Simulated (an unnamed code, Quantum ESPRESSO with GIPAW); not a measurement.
**Shieldings and field gradients in Rb2SnCl6**

The task is to compute the NMR parameters of Rb2SnCl6 site by site.

Method: DFT, PBEsol, plane-wave PAW (pslibrary 1.0.0 recipes), scalar-relativistic, GIPAW; a patched development version of the program, in Quantum ESPRESSO with GIPAW 8.0dev (patched build).

## Step 1: Starting point

The structure is cubic, space group Fm-3m (No. 225). The conventional cell has a = 10.099 Å, b = 10.099 Å, c = 10.099 Å, α = 90.00°, β = 90.00°, γ = 90.00°. Sn has 6 Cl at 2.45 Å nearest. Nearest to Rb lie 12 Cl at 3.57 Å. Nearest to Cl lie 1 Sn at 2.45 Å and 4 Rb at 3.57 Å. Farther neighbours and most contacts between anions are not listed.

The cell is an entry of the Crystallography Open Database; it need not be the form that is stable at ambient conditions.

This structure had its atoms relaxed beforehand (DFT, PBEsol, plane-wave PAW (pslibrary 1.0.0 recipes), Quantum ESPRESSO with GIPAW), starting from the database entry, since shieldings follow bond lengths closely.

## Step 2: The SCF step

GIPAW is a response on top of the ground state, so the wavefunctions come first. Their errors pass straight into the induced current, hence the tight threshold. No empty states are asked for: the response is solved without them. The mesh has a spacing of 0.22 Å⁻¹ at most. The PAW files were made with ld1.x from the pslibrary 1.0.0 recipes, with GIPAW reconstruction switched on.

run_scf.py

```python
from ase import Atoms
from ase.calculators.espresso import Espresso, EspressoProfile

atoms = Atoms(
    ['Sn', 'Rb', 'Rb', 'Cl', 'Cl', 'Cl', 'Cl', 'Cl', 'Cl'],
    cell=[
        [0.00000000, 5.04950000, 5.04950000],
        [5.04950000, 0.00000000, 5.04950000],
        [5.04950000, 5.04950000, 0.00000000],
    ],
    scaled_positions=[
        [-0.00000000, 0.00000000, -0.00000000],
        [0.75000000, 0.75000000, 0.75000000],
        [0.25000000, 0.25000000, 0.25000000],
        [0.75748352, 0.75748352, 0.24251648],
        [0.24251648, 0.24251648, 0.75748352],
        [0.75748352, 0.24251648, 0.75748352],
        [0.24251648, 0.75748352, 0.75748352],
        [0.24251648, 0.75748352, 0.24251648],
        [0.75748352, 0.24251648, 0.24251648],
    ],
    pbc=True,
)
atoms.calc = Espresso(
    profile=EspressoProfile(command='mpirun -np 4 pw.x -nk 4', pseudo_dir='./'),
    pseudopotentials={
        'Sn': 'Sn.pbesol-dn-kjpaw_psl.1.0.0-gipaw.UPF',
        'Rb': 'Rb.pbesol-spn-kjpaw_psl.1.0.0-gipaw.UPF',
        'Cl': 'Cl.pbesol-n-kjpaw_psl.1.0.0-gipaw.UPF',
    },
    input_data={
        'control': {'calculation': 'scf', 'prefix': 'x', 'outdir': './tmp/'},
        'system': {'ecutwfc': 55, 'ecutrho': 330, 'nbnd': 37},
        'electrons': {'conv_thr': 1.0e-10, 'mixing_beta': 0.7, 'electron_maxstep': 100},
    },
    kpts=(5, 5, 5),
    koffset=(0, 0, 0),
)
print('energy', atoms.get_potential_energy(), 'eV')
```

ASE writes espresso.pwi from it and starts pw.x, whose log goes to espresso.pwo.

espresso.pwi

```
&CONTROL
   calculation      = 'scf'
   outdir           = './tmp/'
   prefix           = 'x'
   pseudo_dir       = './'
/
&SYSTEM
   nbnd             = 37
   ecutwfc          = 55
   ecutrho          = 330
   ntyp             = 3
   nat              = 9
   ibrav            = 0
/
&ELECTRONS
   electron_maxstep = 100
   conv_thr         = 1e-10
   mixing_beta      = 0.7
/
&IONS
/
&CELL
/
&FCP
/
&RISM
/
ATOMIC_SPECIES
Sn 118.71 Sn.pbesol-dn-kjpaw_psl.1.0.0-gipaw.UPF
Rb 85.4678 Rb.pbesol-spn-kjpaw_psl.1.0.0-gipaw.UPF
Cl 35.45 Cl.pbesol-n-kjpaw_psl.1.0.0-gipaw.UPF

K_POINTS automatic
5 5 5  0 0 0

CELL_PARAMETERS angstrom
0.00000000000000 5.04950000000000 5.04950000000000
5.04950000000000 0.00000000000000 5.04950000000000
5.04950000000000 5.04950000000000 0.00000000000000

ATOMIC_POSITIONS angstrom
Sn 0.0000000000 0.0000000000 0.0000000000  
Rb 7.5742500000 7.5742500000 7.5742500000  
Rb 2.5247500000 2.5247500000 2.5247500000  
Cl 5.0495000000 5.0495000000 7.6498260685  
Cl 5.0495000000 5.0495000000 2.4491739315  
Cl 5.0495000000 7.6498260685 5.0495000000  
Cl 7.6498260685 5.0495000000 5.0495000000  
Cl 5.0495000000 2.4491739315 5.0495000000  
Cl 2.4491739315 5.0495000000 5.0495000000
```

The run is started by

```
$ python run_scf.py
```

Output:

```text
Warning: card &CELL ignored
Warning: card &FCP ignored
Warning: card &RISM ignored

     using ibrav=0 with symmetry is DISCOURAGED, use correct ibrav instead

     bravais-lattice index     =            0
     lattice parameter (alat)  =      13.4947  a.u.
     unit-cell volume          =    1737.6877 (a.u.)^3
     number of atoms/cell      =            9
     number of atomic types    =            3
     number of electrons       =        74.00
     number of Kohn-Sham states=           37
     kinetic-energy cutoff     =      55.0000  Ry
     charge density cutoff     =     330.0000  Ry
     scf convergence threshold =      1.0E-10
     mixing beta               =       0.7000
     number of iterations used =            8  plain     mixing
     Exchange-correlation= SLA-PW-PSX-PSC
                           (   1   4  10   8   0   0   0)
[...]
Sn               14.00   118.71000     Sn( 1.00)
     Rb                9.00    85.46780     Rb( 1.00)
     Cl                7.00    35.45000     Cl( 1.00)

     48 Sym. Ops., with inversion, found
[...]
number of k points=    10
[...]
Dense  grid:   176031 G-vectors     FFT dimensions: (  80,  80,  80)

     Smooth grid:    95801 G-vectors     FFT dimensions: (  64,  64,  64)

     Check: negative core charge=   -0.000002

     Initial potential from superposition of free atoms

     starting charge      73.9545, renormalised to      74.0000
     Starting wfcs are   49 randomized atomic wfcs

     Self-consistent Calculation

     iteration #  1     ecut=    55.00 Ry     beta= 0.70
     Davidson diagonalization with overlap
     ethr =  1.00E-02,  avg # of iterations =  1.0

     Threshold (ethr) on eigenvalues was too large:
     Diagonalizing with lowered threshold

     Davidson diagonalization with overlap
     ethr =  4.67E-04,  avg # of iterations =  2.0

     total energy              =   -1377.24287271 Ry
     estimated scf accuracy    <       0.28003662 Ry

     iteration #  2     ecut=    55.00 Ry     beta= 0.70
     Davidson diagonalization with overlap
     ethr =  3.78E-04,  avg # of iterations =  4.0

     total energy              =   -1377.30743262 Ry
     estimated scf accuracy    <       0.22114240 Ry

     iteration #  3     ecut=    55.00 Ry     beta= 0.70
[...]
total energy              =   -1377.35714874 Ry
     estimated scf accuracy    <       0.00465269 Ry

[...]
total energy              =   -1377.35833965 Ry
[...]
iteration # 10     ecut=    55.00 Ry     beta= 0.70
     Davidson diagonalization with overlap
     ethr =  7.81E-12,  avg # of iterations =  3.0

     total energy              =   -1377.35833965 Ry
     estimated scf accuracy    <          2.5E-10 Ry

     iteration # 11     ecut=    55.00 Ry     beta= 0.70
     Davidson diagonalization with overlap
     ethr =  3.38E-13,  avg # of iterations =  3.5

     End of self-consistent calculation
     [one-electron energies left out]

!    total energy              =   -1377.35833965 Ry
     total all-electron energy =    -29797.462584 Ry
     estimated scf accuracy    <          1.3E-11 Ry

     The total energy is the sum of the following terms:
     one-electron contribution =    -159.38378256 Ry
     hartree contribution      =     115.77107388 Ry
     xc contribution           =    -150.53935164 Ry
     ewald contribution        =    -285.54502653 Ry
     one-center paw contrib.   =    -897.66125280 Ry

     convergence has been achieved in  11 iterations
[...]
JOB DONE.
```

Elapsed: 66 s, on 4 MPI ranks of Arm Neoverse V1, shared host; peak memory 1.3 GiB; 4.3 min of CPU time.

It converged in 11 cycles to an estimated accuracy of 1e-11 Ry, on 10 irreducible k-points.

## Step 3: GIPAW: job nmr

A uniform field breaks periodicity, so gipaw.x applies it as a wave of small q and takes the limit. It solves for the first-order states, builds the induced current and gets the field at each nucleus by Biot–Savart; the PAW spheres add what the smooth waves miss near the nuclei. pawproj makes the reconstruction use the PAW data sets' own projectors.

nmr.in

```
&inputgipaw
  job = 'nmr'
  prefix = 'x'
  tmp_dir = './tmp/'
  restart_mode = 'from_scratch'
  verbosity = 'low'
  q_gipaw = 0.01
  spline_ps = .true.
  conv_threshold = 1.0d-11
  use_nmr_macroscopic_shape = .false.
  pawproj(1) = .true.
  pawproj(2) = .true.
  pawproj(3) = .true.
/
```

The run is started by

```
$ mpirun -np 4 gipaw.x -in nmr.in > nmr.out
```

Output:

```text
[banner, memory and clock lines left out]
[a note of our patched build left out]

     Parallelizing q-star over 1 images

     IMPORTANT: XC functional enforced from input :
     Exchange-correlation= PBESOL
                           (   1   4  10   8   0   0   0)
     Any further DFT definition will be discarded
     Please, verify this is what you really want

     Check: negative core charge=   -0.000002
[...]
projs nearly linearly dependent: l=0  n1,n2= 1, 2  s=  0.99580793
[...]
alpha_pv=     48.2922 eV

     spline_ps is .false., expect some extrapolation errors

     q-space interpolation up to    66.00 Rydberg

     GIPAW job: nmr
     NMR macroscopic correction: no
[...]
Computing the magnetic susceptibility     isolve=0    ethr=  0.1000E-10
     Starting from scratch
     k-point #    1 of    10      pool #  1    cpu time:       2.5
[...]
End of magnetic susceptibility calculation

     f-sum rule (1st term):
           -77.3735         -0.0000         -0.0000
            -0.0000        -77.3735          0.0000
            -0.0000          0.0000        -77.3735

     f-sum rule (2nd term):
            -0.9378         -0.0000         -0.0000
            -0.0000         -0.9378          0.0000
             0.0000          0.0000         -0.9378

     f-sum rule (should be   -78.3103):
           -78.3113         -0.0000         -0.0000
            -0.0000        -78.3113          0.0000
            -0.0000          0.0000        -78.3113

[... susceptibilities left out ...]
     Contributions to the NMR chemical shifts: -------------------------------

     Macroscopic shape contribution in ppm:                    0.00
             0.0000          0.0000          0.0000
             0.0000          0.0000          0.0000
             0.0000          0.0000          0.0000

     Core contribution in ppm:

     Atom  1  Sn  pos: (  0.000000  0.000000  0.000000)  core sigma:        5052.50
     Atom  2  Rb  pos: (  1.060660  1.060660  1.060660)  core sigma:        3326.77
     Atom  3  Rb  pos: (  0.353553  0.353553  0.353553)  core sigma:        3326.77
     Atom  4  Cl  pos: (  0.707107  0.707107  1.071243)  core sigma:        1049.87
     Atom  5  Cl  pos: (  0.707107  0.707107  0.342970)  core sigma:        1049.87
     Atom  6  Cl  pos: (  0.707107  1.071243  0.707107)  core sigma:        1049.87
     Atom  7  Cl  pos: (  1.071243  0.707107  0.707107)  core sigma:        1049.87
     Atom  8  Cl  pos: (  0.707107  0.342970  0.707107)  core sigma:        1049.87
     Atom  9  Cl  pos: (  0.342970  0.707107  0.707107)  core sigma:        1049.87

     Bare contribution in ppm:

     Atom  1  Sn  pos: (  0.000000  0.000000  0.000000)  bare sigma:          92.35
[...]
Atom  2  Rb  pos: (  1.060660  1.060660  1.060660)  bare sigma:         110.75
[...]
Atom  3  Rb  pos: (  0.353553  0.353553  0.353553)  bare sigma:         110.75
[...]
Atom  4  Cl  pos: (  0.707107  0.707107  1.071243)  bare sigma:          35.37
[...]
Atom  5  Cl  pos: (  0.707107  0.707107  0.342970)  bare sigma:          35.37
[...]
Atom  6  Cl  pos: (  0.707107  1.071243  0.707107)  bare sigma:          35.37
[...]
Atom  7  Cl  pos: (  1.071243  0.707107  0.707107)  bare sigma:          35.37
[...]
Atom  8  Cl  pos: (  0.707107  0.342970  0.707107)  bare sigma:          35.37
[...]
Atom  9  Cl  pos: (  0.342970  0.707107  0.707107)  bare sigma:          35.37
[...]
Diamagnetic contribution in ppm:

     Atom  1  Sn  pos: (  0.000000  0.000000  0.000000)  dia sigma:         103.82
[...]
Atom  2  Rb  pos: (  1.060660  1.060660  1.060660)  dia sigma:         -15.98
[...]
Atom  3  Rb  pos: (  0.353553  0.353553  0.353553)  dia sigma:         -15.98
[...]
Atom  4  Cl  pos: (  0.707107  0.707107  1.071243)  dia sigma:          -8.11
[...]
Atom  5  Cl  pos: (  0.707107  0.707107  0.342970)  dia sigma:          -8.11
[...]
Atom  6  Cl  pos: (  0.707107  1.071243  0.707107)  dia sigma:          -8.11
[...]
Atom  7  Cl  pos: (  1.071243  0.707107  0.707107)  dia sigma:          -8.11
[...]
Atom  8  Cl  pos: (  0.707107  0.342970  0.707107)  dia sigma:          -8.11
[...]
Atom  9  Cl  pos: (  0.342970  0.707107  0.707107)  dia sigma:          -8.11
[...]
Paramagnetic contribution in ppm:

     Atom  1  Sn  pos: (  0.000000  0.000000  0.000000)  para sigma:        -363.22
[...]
Atom  2  Rb  pos: (  1.060660  1.060660  1.060660)  para sigma:        -977.36
[...]
Atom  3  Rb  pos: (  0.353553  0.353553  0.353553)  para sigma:        -977.36
[...]
Atom  4  Cl  pos: (  0.707107  0.707107  1.071243)  para sigma:        -787.52
[...]
Atom  5  Cl  pos: (  0.707107  0.707107  0.342970)  para sigma:        -787.52
[...]
Atom  6  Cl  pos: (  0.707107  1.071243  0.707107)  para sigma:        -787.52
[...]
Atom  7  Cl  pos: (  1.071243  0.707107  0.707107)  para sigma:        -787.52
[...]
Atom  8  Cl  pos: (  0.707107  0.342970  0.707107)  para sigma:        -787.52
[...]
Atom  9  Cl  pos: (  0.342970  0.707107  0.707107)  para sigma:        -787.52
[...]
Paramagnetic US occ-occ contribution in ppm:

     Atom  1  Sn  pos: (  0.000000  0.000000  0.000000)  para_oo sigma:          -7.76
[...]
Atom  2  Rb  pos: (  1.060660  1.060660  1.060660)  para_oo sigma:          -0.42
[...]
Atom  3  Rb  pos: (  0.353553  0.353553  0.353553)  para_oo sigma:          -0.42
[...]
Atom  4  Cl  pos: (  0.707107  0.707107  1.071243)  para_oo sigma:          -0.68
[...]
Atom  5  Cl  pos: (  0.707107  0.707107  0.342970)  para_oo sigma:          -0.68
[...]
Atom  6  Cl  pos: (  0.707107  1.071243  0.707107)  para_oo sigma:          -0.68
[...]
Atom  7  Cl  pos: (  1.071243  0.707107  0.707107)  para_oo sigma:          -0.68
[...]
Atom  8  Cl  pos: (  0.707107  0.342970  0.707107)  para_oo sigma:          -0.68
[...]
Atom  9  Cl  pos: (  0.342970  0.707107  0.707107)  para_oo sigma:          -0.68
[...]
Paramagnetic US L_R Q_R contribution in ppm:

     Atom  1  Sn  pos: (  0.000000  0.000000  0.000000)  para_lq sigma:       -2071.24
[...]
Atom  2  Rb  pos: (  1.060660  1.060660  1.060660)  para_lq sigma:         735.28
[...]
Atom  3  Rb  pos: (  0.353553  0.353553  0.353553)  para_lq sigma:         735.28
[...]
Atom  4  Cl  pos: (  0.707107  0.707107  1.071243)  para_lq sigma:         173.70
[...]
Atom  5  Cl  pos: (  0.707107  0.707107  0.342970)  para_lq sigma:         173.70
[...]
Atom  6  Cl  pos: (  0.707107  1.071243  0.707107)  para_lq sigma:         173.70
[...]
Atom  7  Cl  pos: (  1.071243  0.707107  0.707107)  para_lq sigma:         173.70
[...]
Atom  8  Cl  pos: (  0.707107  0.342970  0.707107)  para_lq sigma:         173.70
[...]
Atom  9  Cl  pos: (  0.342970  0.707107  0.707107)  para_lq sigma:         173.70
[...]
Total NMR chemical shifts in ppm: ---------------------------------------
     (adopting the Simpson convention for anisotropy and asymmetry)-----------

     Atom  1  Sn  pos: (  0.000000  0.000000  0.000000)  Total sigma:        2806.45
          2806.4520          0.0000          0.0000
            -0.0000       2806.4520          0.0000
             0.0000          0.0000       2806.4520

     Sn      1    anisotropy:     -0.00    eta:    0.0000
[...]
Atom  2  Rb  pos: (  1.060660  1.060660  1.060660)  Total sigma:        3179.03
          3179.0274          0.0000          0.0000
             0.0000       3179.0274          0.0000
             0.0000          0.0000       3179.0274

     Rb      2    anisotropy:     -0.00    eta:    0.0000
[...]
Atom  3  Rb  pos: (  0.353553  0.353553  0.353553)  Total sigma:        3179.03
[... its tensor is left out ...]
     Atom  4  Cl  pos: (  0.707107  0.707107  1.071243)  Total sigma:         462.62
           255.8986          0.0000         -0.0000
             0.0000        255.8986         -0.0000
            -0.0000         -0.0000        876.0766

     Cl      4    anisotropy:    620.18    eta:    0.0000
[...]
Atom  5  Cl  pos: (  0.707107  0.707107  0.342970)  Total sigma:         462.62
[... its tensor is left out ...]
     Atom  6  Cl  pos: (  0.707107  1.071243  0.707107)  Total sigma:         462.62
[... its tensor is left out ...]
     Atom  7  Cl  pos: (  1.071243  0.707107  0.707107)  Total sigma:         462.62
[... its tensor is left out ...]
     Atom  8  Cl  pos: (  0.707107  0.342970  0.707107)  Total sigma:         462.62
[... its tensor is left out ...]
     Atom  9  Cl  pos: (  0.342970  0.707107  0.707107)  Total sigma:         462.62
[... its tensor is left out ...]
```

Wall time 10 min (4 MPI ranks); peak memory 0.76 GiB; 42 min of CPU time.

The f-sum rule is met to 0.0010 of 78.3 (0.001 %). Converged shieldings require that this miss be small, but a small miss does not prove them.

From the symmetric part of each tensor, with principal values σ11 ≤ σ22 ≤ σ33: σ_iso is their mean, the span is σ33 − σ11 and the skew 3(σ_iso − σ22)/span. (gipaw.x prints an anisotropy in another convention.)

| site | atom no. | atoms in cell | σ_iso (ppm) | span (ppm) | skew |
| --- | --- | --- | --- | --- | --- |
| Sn | 1 | 1 | 2806 | 0 | - |
| Rb | 2 | 2 | 3179 | 0 | - |
| Cl | 4 | 6 | 462.6 | 620.2 | 1.00 |

The macroscopic shape term is switched off. For a spherical sample the valence susceptibility of this run would add about 9 ppm to every site, a rough estimate, since the susceptibility converges slowly and lacks part of the PAW terms. Differences within the crystal don't depend on it, but shieldings of different compounds can't be compared to better than a few ppm without it.

Sn and Rb sit on cubic site symmetry, where the tensor must be isotropic. An axis of order three or more runs through Cl, so two principal values coincide and the skew is ±1. In this run the largest span is that of Cl (site symmetry 4mm), with principal values 255.9, 255.9 and 876.1 ppm.

(Continued in part 2 of 2.)

[Banner, clock, file and message-heading lines were taken out of the pw.x and gipaw.x logs.]

[Logs are printed without paths, hosts, clocks, repeated set-up lines and the standing remarks that a program may print on its own settings, such as how far it seeks lower states.]

[Hosts, paths, dates, database ids (printed as entryN), source tags and the programs' standing remarks are cut or masked in the printed files.]

[Where no reference line passes its bar on scatter, no shift is given, so a measured shift of this compound may stand uncompared.]
